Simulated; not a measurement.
## KNbO3 (P4mm): converging the G0W0 gap

How do accuracy and time trade against each other in G0W0 on KNbO3 (P4mm)?

Method: G0W0 on LDA, plane waves, PAW.

## 1. The starting structure

The structure is tetragonal, space group P4mm (No. 99). The conventional cell has a = 3.996 Å, b = 3.996 Å, c = 4.063 Å, α = 90.00°, β = 90.00°, γ = 90.00°. K has 12 O at 2.79 to 2.91 Å nearest. Nearest to Nb lie 6 O at 1.85 to 2.21 Å. Nearest to O lie 2 Nb at 1.85 to 2.21 Å and 4 K at 2.83 Å. O has 2 Nb at 2.00 Å and 4 K at 2.79 to 2.91 Å nearest. Farther neighbours and most contacts between anions are not listed.

The cell and positions come from the Crystallography Open Database and are kept as given unless a step says otherwise. The default PAW set here is soft_2. Its files were made with PBE.

## 2. 84 empty bands, screening to 69 eV

Now the one-shot GW correction: screening in the RPA, then the self-energy of the levels asked for.

File input.yaml:

```yaml
crystal:
  lattice:
    - [3.996, 0.0, 0.0]
    - [0.0, 3.996, 0.0]
    - [0.0, 0.0, 4.063]
  atoms:
    - { symbol: K, position: [0.0, 0.0, 0.018] }
    - { symbol: Nb, position: [0.5, 0.5, 0.5] }
    - { symbol: O, position: [0.5, 0.5, 0.044] }
    - { symbol: O, position: [0.5, 0.0, 0.54] }
    - { symbol: O, position: [0.0, 0.5, 0.54] }
kpoints:
  mp_grid: { grid: [4, 4, 4] }
hamiltonian:
  xc: lda
scf:
  occupations: { method: fixed }
gw:
  n_empty_bands: 84
  ecut_chi: 69
  qp_bands: [v2, c2]
  qp_kpoints: band_edges
  screening: { model: contour_deformation }
```

Command:

```bash
$ dft run input.yaml --threads 2 --pin off --max-ram 92160MiB --backend cuda --events-out ev --progress --plain --runs-dir out --devices 1 --max-vram 13GiB  # rebuilt from the run's record
```

Numbers of over 12 decimals in the logs are rounded to 6 here.

What it wrote:

```text
GPUs: using 1 of 1 available (devices: 1).
Engine: dft, x86_64-unknown-linux-gnu
Pseudopotentials: kind: paw
Pseudopotential: K, paw, valence charge 9, recommended cutoff 420 eV (normal), K.paw
Pseudopotential: Nb, paw, valence charge 13, recommended cutoff 420 eV (normal), Nb.paw
Pseudopotential: O, paw, valence charge 6, recommended cutoff 420 eV (normal), O.paw
Functional definition: SPW92
  exchange = slater_x
  correlation = pw_c
device memory: the entry about to start is reckoned to put 0.7 GiB on a device that reports 54.3 GiB free (of which the cap on the GPU budget leaves the run 13.0 GiB)
GPU FFT provider: cuFFT
GPU libraries: cuBLAS 13.8.2, cuFFT 12.4.0, cuSOLVER 12.3.4
Crystal: 5 atoms, lattice volume = 64.878 Å³
Basis set: ecut = 420 eV, 1277 PW (Γ)
Bands: 25, of which v1, the nominal top of the filled ones, is band 20 counted from 1 (19 counted from 0)
Symmetry: 8 space group operations
Space group: P4mm (ITA 99), of the structure as read, at distance tolerance 4.0e-5 Å
k-points: 18 of 64 (time reversal used)
Non-local potential: K, projectors of the file, l = 0: 3, l = 1: 2, l = 2: 2
Non-local potential: Nb, projectors of the file, l = 0: 3, l = 1: 2, l = 2: 2, l = 3: 1
Non-local potential: O, projectors of the file, l = 0: 2, l = 1: 2, l = 2: 1
PAW form: soft (Blöchl's): semilocal exchange-correlation on the pseudo side does not see the compensation charge
PAW frozen core: K, regenerated for the run's functional, and the local potential with it (the file was generated under x = pbe(κ = 0.804, μ = 0.219515), c = pbe(β = 0.066725))
PAW frozen core: Nb, regenerated for the run's functional, and the local potential with it (the file was generated under x = pbe(κ = 0.804, μ = 0.219515), c = pbe(β = 0.066725))
PAW frozen core: O, regenerated for the run's functional, and the local potential with it (the file was generated under x = pbe(κ = 0.804, μ = 0.219515), c = pbe(β = 0.066725))
PAW one-centre angular grid: K, 110 points (default); XC on 64 Gauss nodes
PAW one-centre angular grid: Nb, 590 points (default); XC on 64 Gauss nodes
PAW one-centre angular grid: O, 110 points (default); XC on 64 Gauss nodes
Initial density: superposition of atomic densities (neutral atoms: chi_scale 0, normalization atom), corrected by the library's trained network
Initial wavefunctions: pseudopotential atomic-orbital guess
GPU buffer pool allocated for 21870 grid points (all kernels)
GPU transforms: local potential and band sums: pruned to the plane-wave sphere, on 27×27×27
Functional: x = slater, c = lda
SCF iter   1: F=—  HF=-7610.273586 eV  |F-HF|=—  |Δ(HF+E_count)|=         —  Δρ=1.85e-2  dr2=2.02e-1  ethr=1.77e-3  ⟨swp⟩=4.7  Hψ=1926  notcnv=0  defer=42
preconditioner: auto → Resta (q_TF=auto, 2.517 Å⁻¹)  ε∞=5.3  [insulator: Δε(μ)=1.238 eV  Ē_g=12.185 eV  n_scr=18 (ndim 8)  ℏωp=25.3 eV  f_vac=0.016  ε∞_Penn≈5.3]
SCF iter   2: F=—  HF=-7610.235402 eV  |F-HF|=—  |Δ(HF+E_count)|=   3.82e-2  Δρ=7.61e-3  dr2=2.90e-2  ethr=5.06e-4  ⟨swp⟩=2.0  Hψ=803  notcnv=0  defer=45
SCF iter   3: F=—  HF=-7610.229484 eV  |F-HF|=—  |Δ(HF+E_count)|=   5.92e-3  Δρ=2.91e-3  dr2=3.89e-3  ethr=7.26e-5  ⟨swp⟩=2.0  Hψ=660  notcnv=0  defer=49
SCF iter   4: F=—  HF=-7610.228313 eV  |F-HF|=—  |Δ(HF+E_count)|=   1.17e-3  Δρ=4.78e-4  dr2=1.39e-4  ethr=9.73e-6  ⟨swp⟩=2.4  Hψ=734  notcnv=0  defer=51
SCF iter   5: F=—  HF=-7610.228318 eV  |F-HF|=—  |Δ(HF+E_count)|=   4.80e-6  Δρ=4.15e-4  dr2=9.38e-5  ethr=3.47e-7  ⟨swp⟩=2.0  Hψ=707  notcnv=0  defer=23
SCF iter   6: F=—  HF=-7610.228301 eV  |F-HF|=—  |Δ(HF+E_count)|=   1.66e-5  Δρ=6.09e-5  dr2=2.59e-6  ethr=2.34e-7  ⟨swp⟩=2.0  Hψ=640  notcnv=0  defer=18
SCF iter   7: F=—  HF=-7610.228302 eV  |F-HF|=—  |Δ(HF+E_count)|=   8.12e-8  Δρ=1.82e-5  dr2=2.38e-7  ethr=6.46e-9  ⟨swp⟩=2.4  Hψ=685  notcnv=0  defer=18
SCF iter   8: F=-7610.228302 eV  HF=-7610.228302 eV  |F-HF|=7.41e-10  |Δ(HF+E_count)|=   1.55e-9  Δρ=3.81e-6  dr2=8.00e-9  ethr=2.50e-10  ⟨swp⟩=7.0  Hψ=1487  notcnv=0
SCF 1 converged in 8 iterations: F = -7610.228302 eV  dr2 = 8.00e-9
  greatest PAW one-centre occupation: 0.998 electrons in one spin orbital (limit 2), on the Nb atom at site 1 (counted from 0), in its partial waves of l = 0
device memory: the entry about to start is reckoned to put 0.7 GiB on a device that reports 55.1 GiB free (of which the cap on the GPU budget leaves the run 13.0 GiB)
NSCF: frozen V_eff on 18 k-points, pencils in batches of 32, up to order 100
the band table was solved once the SCF had ended and its energy, with any forces and stress, was formed, with the checks that follow a solve (1994 applications of the Hamiltonian). They found nothing against the state; the energy, forces and stress were not computed again (output.eigenvalues in the input reference)
device memory: the entry about to start is reckoned to put 1.4 GiB on a device that reports 56.0 GiB free (of which the cap on the GPU budget leaves the run 13.0 GiB)
NSCF: frozen V_eff on 18 k-points
G₀W₀ screening: q 1/18
[... further progress lines ...]
SCF converged after 8 iterations
Free energy (F): -7610.228302 eV
Harris-Foulkes:  -7610.228302 eV  (|F-HF|=7.41e-10)
Internal energy: -7610.228302 eV  (E = F + TS)
E sigma→0 (E₀):  -7610.228302 eV
Fermi energy:    7.943369 eV
--- Per-component energies (eV) ---
  E_band       = -238.344813
  E_kinetic    = 1169.771274
  E_local      = -2407.831273  (includes V_loc(G=0)·N_el)
  E_nonlocal   = 283.497757
  E_hartree    = 810.903033
  E_xc         = -525.398437
  E_vxc        = -656.443341  (∫ρ·V_xc dr)
  E_paw        = -4147.013416  (= ΣΔE_a)
  E_vpaw       = -249.152854  (= ΣTr[D̂ρ^β])
  E_aug_tail   = 0.007423  (compensation charges beyond the density's cutoff)
  E_ewald      = -2795.138623
  E_core_change = 0.973959  (= ΣΔE_core)
  E_smearing   = -0.000000  (= −TS)
  E_closure    = 0.000000  (closes the sum)
  Σ components = -7610.228302   (vs F -7610.228302, Δ=0.00e0)
--- Band table (eV; the first three rows and the last of 18) ---
  k-point 0: bands = [... 16 lower, 6.7506, 6.8863, 7.0799, 7.0799, 9.4457, 10.1128, 10.1128, 13.4693, ... 1 higher]
  k-point 1: bands = [... 16 lower, 6.2187, 6.5251, 7.1026, 7.1026, 9.5007, 11.1491, 11.1491, 13.4825, ... 1 higher]
  k-point 2: bands = [... 16 lower, 5.8582, 6.3168, 7.0922, 7.0922, 9.5575, 12.1661, 12.1661, 13.4927, ... 1 higher]
  k-point 17: bands = [... 16 lower, 4.0018, 7.7376, 7.7376, 7.9434, 13.1706, 13.1706, 13.1791, 16.3202, ... 1 higher]
--- G₀W₀: contour deformation, 6 samples at zero and on the imaginary axis and 2 off it, 64 q-points, 84 empty bands' worth ---
  eigenvalues of the whole cell's RPA ε∞ on this k-mesh (on a slab, of 1 + 4πα/V) = 5.1001, 6.2758, 6.2758; static W/v taken at q = 0 is 0.169919
  bands read: the sum over 104 bands ends inside a degenerate multiplet in 3 slots, whose members it reads at an even weight; the widest, k=2: bands 104 to 105 (counted from 1) at 1/2 each
  gw.qp_kpoints: band_edges: 8 of 18 stored k-points solved, in 1 pass; an edge of the gap read off the rows below is read off those points alone
    valence top: of the k-points left out ik 13 came nearest to being solved in a further pass, in band 20 (counted from 1, as in the quasiparticle table): it holds the edge there only if its correction is more favourable than any solved in that band by at least 0.526 eV; those differ by 0.042 eV
    conduction bottom: of the k-points left out ik 3 came nearest to being solved in a further pass, in band 21 (counted from 1, as in the quasiparticle table): it holds the edge there only if its correction is more favourable than any solved in that band by at least 0.705 eV; those differ by 0.171 eV
    ik  band        ε_KS         Σx   Σc(E_QP)       V_xc       Z   E_QP_lin       E_QP  E_QP is
     0    19      7.0799   -25.5188     4.7449   -20.8085  0.7218     7.1145     7.1145  root
     0    20      7.0799   -25.5188     4.7449   -20.8085  0.7218     7.1145     7.1145  root
     0    21      9.4457   -12.4832    -4.6435   -18.5014  0.7808    10.8559    10.8204  root
     0    22     10.1128   -13.4463    -4.2290   -19.0850  0.7735    11.5610    11.5224  root
     1    19      7.1026   -25.8711     4.8016   -21.1112  0.7246     7.1443     7.1444  root
     1    20      7.1026   -25.8711     4.8016   -21.1112  0.7246     7.1443     7.1444  root
     1    21      9.5007   -12.5713    -4.6804   -18.6334  0.7797    10.9190    10.8824  root
     1    22     11.1491   -14.2440    -4.4901   -20.2109  0.7571    12.6785    12.6259  root
     2    19      7.0922   -26.0032     4.8187   -21.2303  0.7260     7.1380     7.1381  root
     2    20      7.0922   -26.0032     4.8187   -21.2303  0.7260     7.1380     7.1381  root
     2    21      9.5575   -12.6670    -4.7189   -18.7747  0.7786    10.9841    10.9463  root
     2    22     12.1661   -14.9959    -4.9746   -21.5113  0.7356    13.7850    13.7068  root
     8    19      6.4695   -24.6283     5.0336   -19.4831  0.7044     6.3575     6.3578  root
     8    20      7.7014   -25.7779     4.8795   -20.9167  0.7223     7.7196     7.7196  root
     8    21     12.0900   -15.1296    -5.0110   -21.6121  0.7273    13.6396    13.5614  root
     8    22     12.1992   -15.0243    -5.0185   -21.5877  0.7346    13.8233    13.7441  root
    14    19      7.3782   -25.1753     4.8983   -20.2712  0.7159     7.3724     7.3724  root
    14    20      7.7202   -25.8224     4.8825   -20.9598  0.7224     7.7401     7.7401  root
    14    21     12.5139   -14.7091    -5.3005   -21.5516  0.7307    14.1400    14.0559  root
    14    22     12.5295   -14.6386    -5.4210   -21.5386  0.7229    14.0949    14.0085  root
    15    19      6.3374   -24.6282     4.9520   -19.5309  0.7114     6.1916     6.1921  root
    15    20      7.9084   -25.8395     4.9073   -20.9886  0.7203     7.9648     7.9648  root
    15    21     12.2038   -15.1541    -4.9461   -21.6212  0.7330    13.7994    13.7248  root
    15    22     12.2038   -15.1541    -4.9461   -21.6212  0.7330    13.7994    13.7248  root
    16    19      7.1772   -25.1343     4.8619   -20.2286  0.7190     7.1334     7.1335  root
    16    20      7.9254   -25.8822     4.9094   -21.0315  0.7204     7.9841     7.9842  root
    16    21     12.5987   -14.7852    -5.3072   -21.6237  0.7268    14.2112    14.1301  root
    16    22     12.5987   -14.7852    -5.3072   -21.6237  0.7268    14.2112    14.1301  root
    17    19      7.7376   -25.8655     4.8847   -21.0023  0.7226     7.7591     7.7591  root
    17    20      7.9434   -25.9252     4.9118   -21.0734  0.7205     8.0034     8.0035  root
    17    21     13.1706   -14.8364    -5.7893   -22.1718  0.7118    14.8144    14.7167  root
    17    22     13.1706   -14.8364    -5.7893   -22.1718  0.7118    14.8144    14.7167  root
```

Elapsed: 7 s, on 1 × NVIDIA H100 80GB HBM3 (shared by 6 runs) with 2 threads of AMD EPYC 7R13 (Zen 3), shared host; peak memory 1.1 GiB.

In the SCF lines HF is the Harris–Foulkes energy and dr2 the Hartree energy of the density residual, in eV; the loop may stop once dr2 is under the threshold and the program's other checks hold. Hψ counts applications of the Hamiltonian.

This step gave:

- bands summed: 104
- RPA ε∞ on this mesh (eigenvalues): 5.100, 6.276, 6.276
- plane waves in the screening matrix: 81
- q-points in the mesh: 64
- G0W0 gap on the mesh: 2.817 eV
- k of the valence top: -0.5, -0.5, -0.5
- k of the conduction bottom: 0, 0, 0
- starting gap on the mesh: 1.502 eV
- Z at the valence top: 0.7205
- Z at the conduction bottom: 0.7808
- least direct G0W0 gap on the computed points: 3.706 eV

The gap on the mesh goes from 1.50 eV to 2.82 eV, a correction of +1.31 eV. Between the two edge states, bare exchange in place of the xc potential would open the gap by 10.87 eV, and correlation takes back 9.56 eV.

## 3. 238 empty bands, screening to 138 eV

Bands and screening cutoff are moved together, since each hides the error of the other.

input.yaml: that of step 2 with these lines changed.

```diff
@@ -18,4 +18,4 @@
 gw:
-  n_empty_bands: 84
-  ecut_chi: 69
+  n_empty_bands: 238
+  ecut_chi: 138
   qp_bands: [v2, c2]
```

What it wrote:

```text
GPUs: using 1 of 1 available (devices: 1).
[...]
GPU FFT provider: cuFFT
GPU libraries: cuBLAS 13.8.2, cuFFT 12.4.0, cuSOLVER 12.3.4
Crystal: 5 atoms, lattice volume = 64.878 Å³
Basis set: ecut = 420 eV, 1277 PW (Γ)
Bands: 25, of which v1, the nominal top of the filled ones, is band 20 counted from 1 (19 counted from 0)
Symmetry: 8 space group operations
[...]
k-points: 18 of 64 (time reversal used)
[...]
GPU buffer pool allocated for 21870 grid points (all kernels)
[...]
SCF iter   1: F=—  HF=-7610.273586 eV  |F-HF|=—  |Δ(HF+E_count)|=         —  Δρ=1.85e-2  dr2=2.02e-1  ethr=1.77e-3  ⟨swp⟩=4.7  Hψ=1926  notcnv=0  defer=42
[...]
SCF iter   8: F=-7610.228302 eV  HF=-7610.228302 eV  |F-HF|=7.41e-10  |Δ(HF+E_count)|=   1.55e-9  Δρ=3.81e-6  dr2=8.00e-9  ethr=2.50e-10  ⟨swp⟩=7.0  Hψ=1487  notcnv=0
SCF 1 converged in 8 iterations: F = -7610.228302 eV  dr2 = 8.00e-9
[...]
NSCF: frozen V_eff on 18 k-points, pencils in batches of 32, up to order 100
[...]
NSCF: frozen V_eff on 18 k-points
G₀W₀ screening: q 1/18
[... further progress lines ...]
SCF converged after 8 iterations
Free energy (F): -7610.228302 eV
[...]
Internal energy: -7610.228302 eV  (E = F + TS)
E sigma→0 (E₀):  -7610.228302 eV
Fermi energy:    7.943369 eV
[...]
--- Band table (eV; the first three rows and the last of 18) ---
  k-point 0: bands = [... 16 lower, 6.7506, 6.8863, 7.0799, 7.0799, 9.4457, 10.1128, 10.1128, 13.4693, ... 1 higher]
  k-point 1: bands = [... 16 lower, 6.2187, 6.5251, 7.1026, 7.1026, 9.5007, 11.1491, 11.1491, 13.4825, ... 1 higher]
  k-point 2: bands = [... 16 lower, 5.8582, 6.3168, 7.0922, 7.0922, 9.5575, 12.1661, 12.1661, 13.4927, ... 1 higher]
  k-point 17: bands = [... 16 lower, 4.0018, 7.7376, 7.7376, 7.9434, 13.1706, 13.1706, 13.1791, 16.3202, ... 1 higher]
[...]
0    19      7.0799   -25.5188     4.4221   -20.8085  0.7146     6.7899     6.7918  root
     0    20      7.0799   -25.5188     4.4221   -20.8085  0.7146     6.7899     6.7918  root
     0    21      9.4457   -12.4832    -4.9637   -18.5014  0.7761    10.5192    10.5002  root
     0    22     10.1128   -13.4463    -4.5561   -19.0850  0.7684    11.2159    11.1953  root
     1    19      7.1026   -25.8711     4.4658   -21.1112  0.7177     6.8066     6.8085  root
     1    20      7.1026   -25.8711     4.4658   -21.1112  0.7177     6.8066     6.8085  root
     1    21      9.5007   -12.5713    -5.0033   -18.6334  0.7750    10.5790    10.5595  root
     1    22     11.1491   -14.2440    -4.8374   -20.2109  0.7510    12.3065    12.2787  root
[...]
17    19      7.7376   -25.8655     4.5682   -21.0023  0.7149     7.4408     7.4426  root
    17    20      7.9434   -25.9252     4.5943   -21.0734  0.7122     7.6845     7.6859  root
    17    21     13.1706   -14.8364    -6.1639   -22.1718  0.7032    14.3939    14.3421  root
    17    22     13.1706   -14.8364    -6.1639   -22.1718  0.7032    14.3939    14.3421  root
```

It took 11 s on 1 × NVIDIA H100 80GB HBM3 (shared by 6 runs) with 2 threads; peak memory 1.3 GiB.

Numbers from this step:

| Property | Result |
| --- | --- |
| bands summed | 258 |
| RPA ε∞ on this mesh (eigenvalues) | 5.038, 6.212, 6.212 |
| plane waves in the screening matrix | 251 |
| q-points in the mesh | 64 |
| G0W0 gap on the mesh | 2.814 eV |
| k of the valence top | -0.5, -0.5, -0.5 |
| k of the conduction bottom | 0, 0, 0 |
| starting gap on the mesh | 1.502 eV |
| Z at the valence top | 0.7122 |
| Z at the conduction bottom | 0.7761 |
| least direct G0W0 gap on the computed points | 3.708 eV |

Against the run with 4×4×4 mesh, 84 empty bands, screening to 69 eV, the gap moves by −0.003 eV.

## 4. 513 empty bands, screening to 230 eV

input.yaml: that of step 3 with these lines changed.

```diff
@@ -18,4 +18,4 @@
 gw:
-  n_empty_bands: 238
-  ecut_chi: 138
+  n_empty_bands: 513
+  ecut_chi: 230.0
   qp_bands: [v2, c2]
```

What it wrote:

```text
GPUs: using 1 of 1 available (devices: 1).
[...]
GPU FFT provider: cuFFT
GPU libraries: cuBLAS 13.8.2, cuFFT 12.4.0, cuSOLVER 12.3.4
Crystal: 5 atoms, lattice volume = 64.878 Å³
Basis set: ecut = 420 eV, 1277 PW (Γ)
Bands: 25, of which v1, the nominal top of the filled ones, is band 20 counted from 1 (19 counted from 0)
Symmetry: 8 space group operations
[...]
k-points: 18 of 64 (time reversal used)
[...]
1    22     11.1491   -14.2440    -5.0110   -20.2109  0.7486    12.1240    12.1050  root
[...]
17    19      7.7376   -25.8655     4.3459   -21.0023  0.7106     7.2145     7.2204  root
    17    20      7.9434   -25.9252     4.3736   -21.0734  0.7075     7.4601     7.4652  root
    17    21     13.1706   -14.8364    -6.3457   -22.1718  0.7006    14.1974    14.1604  root
    17    22     13.1706   -14.8364    -6.3457   -22.1718  0.7006    14.1974    14.1604  root
[key lines of the parts left out:]
SCF converged after 8 iterations
Free energy (F): -7610.228302 eV
Fermi energy:    7.943369 eV
```

Elapsed: 25 s, on 1 × NVIDIA H100 80GB HBM3 (shared by 6 runs) with 2 threads; peak memory 2.1 GiB; 41 s of CPU time.

Numbers from this step:

```
bands summed                                 : 533
RPA ε∞ on this mesh (eigenvalues)            : 5.024, 6.198, 6.198
plane waves in the screening matrix          : 487
G0W0 gap on the mesh                         : 2.896 eV
k of the valence top                         : -0.5, -0.5, -0.5
k of the conduction bottom                   : 0, 0, 0
starting gap on the mesh                     : 1.502 eV
least direct G0W0 gap on the computed points : 3.785 eV
```

Against the run with 4×4×4 mesh, 238 empty bands, screening to 138 eV, the gap moves by +0.08 eV.

[end of part 1 of 2]

[Paths, hosts, dates, memory and timing lines, banners, echoed tables and standing remarks are left out of the program output.]

[Logs are printed without paths, hosts, clocks, repeated set-up lines and the standing remarks that a program may print on its own settings, such as how far it seeks lower states.]

[Runs of the session that timed out or met a known fault of the program may be left out.]

[Cells called generated may have been cut or substituted from an entry of the Crystallography Open Database or the Materials Project.]

[Hosts, paths, dates, database ids (printed as entryN), source tags and the programs' standing remarks are cut or masked in the printed files.]
